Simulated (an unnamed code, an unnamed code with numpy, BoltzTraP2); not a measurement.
# Strain and the band edges of Rb2Te

Aim: how do the band edges of Rb2Te move and split under small strains? The cell was relaxed beforehand at this level; its volume lies 10.1 % under that of the starting entry.

Main program and level: unnamed code; DFT LDA, scalar-relativistic, plane waves, PAW.

Most raw output is cut from this account.

**1. The starting structure**

It takes space group Fm-3m (No. 225, cubic). The conventional cell has a = 8.269 Å, b = 8.269 Å, c = 8.269 Å, α = 90.00°, β = 90.00°, γ = 90.00°. Rb has 4 Te at 3.58 Å nearest. Te has 8 Rb at 3.58 Å nearest. Farther neighbours and most contacts between anions are not listed.

**2. Tighter thresholds**

The runs that follow take small differences, which need a base closer to rest than an ordinary relaxation gives.

input.yaml

```yaml
crystal:
  lattice:
    - [0.0, 4.1347272995, 4.1347272995]
    - [4.1347272995, 0.0, 4.1347272995]
    - [4.1347272995, 4.1347272995, 0.0]
  atoms:
    - { symbol: Rb, position: [0.25, 0.25, 0.25] }
    - { symbol: Rb, position: [0.75, 0.75, 0.75] }
    - { symbol: Te, position: [0.0, 0.0, 0.0] }
kpoints:
  mp_grid: { grid: [6, 6, 6] }
hamiltonian:
  xc: lda
scf:
  occupations: { method: fixed }
output:
  forces: true
  stress: true
  eigenvalues: true
relax:
  adjacent_minimum: "off"
  f_tol: 0.001
  max_steps: 60
  cell: { stress_tol: 0.01 }
```

Run with:

```
> dft run input.yaml --threads 2 --pin off --max-ram 5120MiB --backend cpu --events-out ev --progress --plain --runs-dir out
```

Run time: 6.1 s. Hardware: 2 threads of Arm Neoverse V1, shared host; peak memory 0.38 GiB.

Little changed from the start: no atom moved by 0.005 Å and no cell edge by 0.1 %.

Numbers from this step:

| Quantity | Value |
| --- | --- |
| free energy | -13171.7671 eV |
| pressure | -6.05e-5 GPa |
| energy per atom | -4390.5890 eV |
| volume per atom | 47.04 Å³ |
| VBM k | 0, -0.5, -0.5 |
| CBM k | 0, 0, 0 |
| gap on the ground-state mesh | 1.807 eV |
| direct gap on the ground-state mesh | 2.125 eV |

**3. Effective masses**

The curvature is taken from levels at small steps around each extremum, in 13 directions and at two step lengths.

input.yaml

```yaml
crystal:
  lattice:
    - [0.0, 4.1321133754, 4.1321133754]
    - [4.1321133754, 0.0, 4.1321133754]
    - [4.1321133754, 4.1321133754, 0.0]
  atoms:
    - { symbol: Rb, position: [0.25, 0.25, 0.25] }
    - { symbol: Rb, position: [0.75, 0.75, 0.75] }
    - { symbol: Te, position: [0.0, 0.0, 0.0] }
kpoints:
  mp_grid: { grid: [6, 6, 6] }
hamiltonian:
  xc: lda
scf:
  occupations: { method: gaussian, width: 0.01 }
  n_extra_bands: 9
output:
  eigenvalues: true
  eigenstates:
    kpoints:
      - [0.0, 0.0, 0.0]
      - [0.0, 0.00526117, 0.00526117]
      - [0.00526117, 0.0, 0.00526117]
      - [0.00526117, 0.00526117, 0.0]
      - [0.003720209, 0.003720209, 0.007440418]
      - [-0.003720209, 0.003720209, 0.0]
      - [0.003720209, 0.007440418, 0.003720209]
      - [-0.003720209, 0.0, 0.003720209]
      [... 151 more points cut here ...]
checkpoint:
  read: start.run
  write: ck
  compress: false
  write_wavefunctions: false
  write_every: 100000
```

It took 12 s on 2 threads; peak memory 0.51 GiB; 24 s of CPU time.

This step gave:

```yaml
gap: 1.807 eV
least_direct_gap_at_the_extrema: 2.125 eV
```

Principal masses from central differences at 0.008 and 0.03 1/Å; none where several bands meet, where no mass tensor could be fitted or where the gap at the point is too small for a parabola. Band extrema:

```csv
band,point,k1,k2,k3,valleys in the zone,degeneracy,E - E_VBM (eV),direct gap there (eV),m1 (m_e),m2 (m_e),m3 (m_e),DOS mass of one valley (m_e),conductivity mass (m_e),non-parabolicity (1/eV)
conduction,Γ,0,0,0,1,1,1.807,2.125,0.277,0.277,0.277,0.277,0.277,-
conduction,X,0,-0.5,-0.5,3,1,2.805,2.805,0.623,1.57,1.57,1.16,1.04,-
valence,X,0,-0.5,-0.5,3,2,0,2.805,-,-,-,-,-,-
```

The refined gap is 1.807 eV, within a few meV of the value on the ground-state mesh. Spin–orbit coupling is left out, and with these heavy atoms it can move the edges and change the masses.

**4. Strained cell: uniform, +0.5 %**

Uniform scaling of the cell gives the volume potentials and the stiffness against it.

The cell differs from the one that the last finished run ended in (a 5.844 → 5.873 Å, b 5.844 → 5.873 Å, c 5.844 → 5.873 Å).

input.yaml

```yaml
crystal:
  lattice:
    - [0.0, 4.1527739423, 4.1527739423]
    - [4.1527739423, 0.0, 4.1527739423]
    - [4.1527739423, 4.1527739423, 0.0]
  atoms:
    - { symbol: Rb, position: [0.25, 0.25, 0.25] }
    - { symbol: Rb, position: [0.75, 0.75, 0.75] }
    - { symbol: Te, position: [0.0, 0.0, 0.0] }
kpoints:
  mp_grid: { grid: [6, 6, 6] }
hamiltonian:
  xc: lda
scf:
  occupations: { method: gaussian, width: 0.01 }
  n_extra_bands: 7
output:
  forces: true
  stress: true
  eigenvalues: true
  eigenstates:
    kpoints: [[0.0, 0.0, 0.0], [0.0, 0.5, 0.5], [0.5, 0.0, 0.5], [0.5, 0.5, 0.0]]
  write_potential: true
  volumetric_format: npy
```

It took 2.5 s on 2 threads; peak memory 0.37 GiB.

From the run's Fermi level; bands 1 to 17 are filled. Levels at the listed points:

```
 k1   k2   k3  band 15 (eV)  band 16 (eV)  band 17 (eV)  band 18 (eV)  band 19 (eV)  band 20 (eV)
  0    0    0        -1.193        -1.193        -1.193        0.8923         3.331         3.331
  0  0.5  0.5        -1.809       -0.8924       -0.8924         1.921         2.981          4.34
0.5    0  0.5        -1.809       -0.8924       -0.8924         1.921         2.981          4.34
0.5  0.5    0        -1.809       -0.8924       -0.8924         1.921         2.981          4.34
```

The pressure is -0.22 GPa.

The run ends at a pressure of -0.22 GPa.

**5. Strained cell: uniform, -0.5 %**

The same strain reversed: the difference of the two runs gives the linear term.

The cell differs from the one that the last finished run ended in (a 5.873 → 5.814 Å, b 5.873 → 5.814 Å, c 5.873 → 5.814 Å).

Changes to input.yaml since step 4:

```diff
@@ -2,5 +2,5 @@
   lattice:
-    - [0.0, 4.1527739423, 4.1527739423]
-    - [4.1527739423, 0.0, 4.1527739423]
-    - [4.1527739423, 4.1527739423, 0.0]
+    - [0.0, 4.1114528085, 4.1114528085]
+    - [4.1114528085, 0.0, 4.1114528085]
+    - [4.1114528085, 4.1114528085, 0.0]
   atoms:
```

Elapsed: 2.3 s, on 2 threads; peak memory 0.37 GiB; 4.4 s of CPU time.

From the run's Fermi level; bands 1 to 17 are filled. Levels at the listed points:

```
 k1   k2   k3  band 15 (eV)  band 16 (eV)  band 17 (eV)  band 18 (eV)  band 19 (eV)  band 20 (eV)
  0    0    0        -1.252        -1.252        -1.252        0.9145         3.291         3.291
  0  0.5  0.5        -1.875       -0.9146       -0.9146         1.882         2.989         4.324
0.5    0  0.5        -1.875       -0.9146       -0.9146         1.882         2.989         4.324
0.5  0.5    0        -1.875       -0.9146       -0.9146         1.882         2.989         4.324
```

The pressure is 0.23 GPa.

The run ends at a pressure of 0.23 GPa.

**6. Strained cell: along z, +0.5 %**

A stretch along z lowers the symmetry: it can split degenerate edges and shift valleys on the z axis against those on x and y.

The cell differs from the one that the last finished run ended in (a 5.814 → 5.858 Å, b 5.814 → 5.858 Å, c 5.814 → 5.844 Å).

Changes to input.yaml since step 5:

```diff
@@ -2,5 +2,5 @@
   lattice:
-    - [0.0, 4.1114528085, 4.1114528085]
-    - [4.1114528085, 0.0, 4.1114528085]
-    - [4.1114528085, 4.1114528085, 0.0]
+    - [0.0, 4.1321133754, 4.1527739423]
+    - [4.1321133754, 0.0, 4.1527739423]
+    - [4.1321133754, 4.1321133754, 0.0]
   atoms:
```

Elapsed: 3.9 s, on 2 threads; peak memory 0.4 GiB.

From the run's Fermi level; bands 1 to 17 are filled. Levels at the listed points:

```
 k1   k2   k3  band 15 (eV)  band 16 (eV)  band 17 (eV)  band 18 (eV)  band 19 (eV)  band 20 (eV)
  0    0    0        -1.217        -1.212        -1.212        0.8979         3.307         3.325
  0  0.5  0.5         -1.83       -0.9054       -0.9018          1.91         2.977         4.337
0.5    0  0.5         -1.83       -0.9054       -0.9018          1.91         2.977         4.337
0.5  0.5    0        -1.838       -0.8979       -0.8979           1.9         2.993         4.326
```

At this level the gap is 1.80 eV on the k-mesh of the self-consistent run, which can miss the band edges.

**7. Strained cell: along z, -0.5 %**

The opposite sign, so that central differences cancel the even orders.

The cell differs from the one that the last finished run ended in (a 5.858 → 5.829 Å, b 5.858 → 5.829 Å, γ 59.8 → 60.2°).

Changes to input.yaml since step 6:

```diff
@@ -2,4 +2,4 @@
   lattice:
-    - [0.0, 4.1321133754, 4.1527739423]
-    - [4.1321133754, 0.0, 4.1527739423]
+    - [0.0, 4.1321133754, 4.1114528085]
+    - [4.1321133754, 0.0, 4.1114528085]
     - [4.1321133754, 4.1321133754, 0.0]
```

The job ended after 3.8 s (2 threads; peak memory 0.4 GiB; 7.4 s of CPU time).

From the run's Fermi level; bands 1 to 17 are filled. Levels at the listed points:

```
 k1   k2   k3  band 15 (eV)  band 16 (eV)  band 17 (eV)  band 18 (eV)  band 19 (eV)  band 20 (eV)
  0    0    0        -1.235        -1.235        -1.231        0.9053         3.294         3.312
  0  0.5  0.5        -1.857        -0.909       -0.9054          1.89          2.99         4.324
0.5    0  0.5        -1.857        -0.909       -0.9054          1.89          2.99         4.324
0.5  0.5    0         -1.85       -0.9128       -0.9128           1.9         2.974         4.336
```

The run ends at a pressure of 0.08 GPa.

**8. Strained cell: shear along [111], +0.5 %**

A shear along [111] gives the trigonal potential and C44. The ions follow it, since the sublattices can shift against each other.

The cell differs from the one that the last finished run ended in (a 5.829 → 5.873 Å, b 5.829 → 5.873 Å, c 5.844 → 5.873 Å, α 59.9 → 59.3°, β 59.9 → 59.3°, γ 60.2 → 59.3°).

input.yaml, the sections that differ from step 7:

```yaml
crystal:
  lattice:
    - [0.0413211338, 4.1527739423, 4.1527739423]
    - [4.1527739423, 0.0413211338, 4.1527739423]
    - [4.1527739423, 4.1527739423, 0.0413211338]
  atoms:
    - { symbol: Rb, position: [0.25, 0.25, 0.25] }
    - { symbol: Rb, position: [0.75, 0.75, 0.75] }
    - { symbol: Te, position: [0.0, 0.0, 0.0] }
relax:
  adjacent_minimum: "off"
  f_tol: 0.002
  max_steps: 30
# kpoints, hamiltonian, scf, output: as in step 7
```

It took 10 s on 2 threads; peak memory 0.41 GiB; 20 s of CPU time.

From the run's Fermi level; bands 1 to 17 are filled. Levels at the listed points:

```
 k1   k2   k3  band 15 (eV)  band 16 (eV)  band 17 (eV)  band 18 (eV)  band 19 (eV)  band 20 (eV)
  0    0    0        -1.244        -1.216        -1.216        0.8994         3.309         3.309
  0  0.5  0.5        -1.845       -0.9148       -0.8995         1.898         2.982         4.329
0.5    0  0.5        -1.845       -0.9148       -0.8995         1.898         2.982         4.329
0.5  0.5    0        -1.845       -0.9148       -0.8995         1.898         2.982         4.329
```

**9. Strained cell: shear along [111], -0.5 %**

The cell differs from the one that the last finished run ended in (a 5.873 → 5.815 Å, b 5.873 → 5.815 Å, c 5.873 → 5.815 Å, α 59.3 → 60.7°, β 59.3 → 60.7°, γ 59.3 → 60.7°).

Changes to input.yaml since step 8:

```diff
@@ -2,5 +2,5 @@
   lattice:
-    - [0.0413211338, 4.1527739423, 4.1527739423]
-    - [4.1527739423, 0.0413211338, 4.1527739423]
-    - [4.1527739423, 4.1527739423, 0.0413211338]
+    - [-0.0413211338, 4.1114528085, 4.1114528085]
+    - [4.1114528085, -0.0413211338, 4.1114528085]
+    - [4.1114528085, 4.1114528085, -0.0413211338]
   atoms:
```

It took 10 s on 2 threads; peak memory 0.41 GiB.

From the run's Fermi level; bands 1 to 17 are filled. Levels at the listed points:

| k1 | k2 | k3 | band 15 (eV) | band 16 (eV) | band 17 (eV) | band 18 (eV) | band 19 (eV) | band 20 (eV) |
| --- | --- | --- | --- | --- | --- | --- | --- | --- |
| 0 | 0 | 0 | -1.234 | -1.234 | -1.207 | 0.8994 | 3.309 | 3.309 |
| 0 | 0.5 | 0.5 | -1.845 | -0.9149 | -0.8994 | 1.898 | 2.982 | 4.329 |
| 0.5 | 0 | 0.5 | -1.845 | -0.9149 | -0.8994 | 1.898 | 2.982 | 4.329 |
| 0.5 | 0.5 | 0 | -1.845 | -0.9149 | -0.8994 | 1.898 | 2.982 | 4.329 |

The relaxation ends 0.2 meV an atom lower, with a largest force component of 7.2e-4 eV/Å.

**10. Deformation potentials**

Levels of different cells share no zero. Differences between bands need none; single edges are taken against the potential at the nuclei and a deep semicore band.

This step: DFT LDA, scalar-relativistic, plane waves, PAW (unnamed code with numpy post-processing).

This step gave:

| Quantity | Value |
| --- | --- |
| bulk modulus | 15.1 GPa |
| conduction volume potential | -1.497 eV, from the deepest semicore band |
| valence volume potential | -0.016 eV, from the deepest semicore band |
| C11 | 23.3 GPa |
| C12 | 10.9 GPa |
| C44 | 5.7 GPa |
| volume deformation potential of the gap | -1.481 eV, dE_gap/dlnV |
| pressure coefficient of the gap | 98.2 meV/GPa |

Central differences at +-0.005; hydro per unit volume strain; trig: xy = yz = xz; mean over a degenerate set; potential at the nuclei: smooth potential under a Gaussian of 0.2 Å, mean over atoms; neither reference gives absolute potentials. Deformation, by row:

```csv
strain,band,point,kx (Å⁻¹),ky (Å⁻¹),kz (Å⁻¹),"dE/d(strain), from the electrostatic potential at the nuclei (eV)",the same from the deepest semicore band (eV),lowest branch less the mean (eV),highest branch less the mean (eV)
hydro,conduction,Γ,0,0,0,-0.474,-1.497,-,-
hydro,valence,X,-0.76,0,0,1.007,-0.016,0,0
zz,conduction,Γ,0,0,0,-0.485,-1.508,-,-
zz,valence,X,-0.76,0,0,0.616,-0.407,-0.358,0.358
zz,valence,X,0,0,-0.76,1.757,0.734,0,0
trig,conduction,Γ,0,0,0,-0.001,0.016,-,-
trig,valence,X,-0.76,0,0,0.001,0.018,-1.54,1.54
```

One per cent more volume, by uniform scaling, moves the gap of 1.81 eV by -15 meV.

**11. What came out**

| Quantity | Value |
| --- | --- |
| bulk modulus | 15.1 GPa |
| conduction volume potential | -1.497 eV, from the deepest semicore band |
| valence volume potential | -0.016 eV, from the deepest semicore band |
| C11 | 23.3 GPa |
| C12 | 10.9 GPa |
| C44 | 5.7 GPa |
| volume deformation potential of the gap | -1.481 eV, dE_gap/dlnV |
| pressure coefficient of the gap | 98.2 meV/GPa |

**Reading.** The gap changes by -1.48 eV per unit of uniform volume strain, and by 98 meV per GPa of hydrostatic pressure. Uniform shrinking of the cell opens the gap. Differences between bands need no reference. Shifts of a single edge depend on the reference, and neither one used here is absolute. Spin–orbit coupling is left out, which can shift and split bands of the heavier elements.

[Launcher and loader lines and one remark on files are left out of these logs.]

[Logs are printed without paths, hosts, clocks, repeated set-up lines and the standing remarks that a program may print on its own settings, such as how far it seeks lower states.]

[Hosts, paths, dates, database ids (printed as entryN), source tags and the programs' standing remarks are cut or masked in the printed files.]
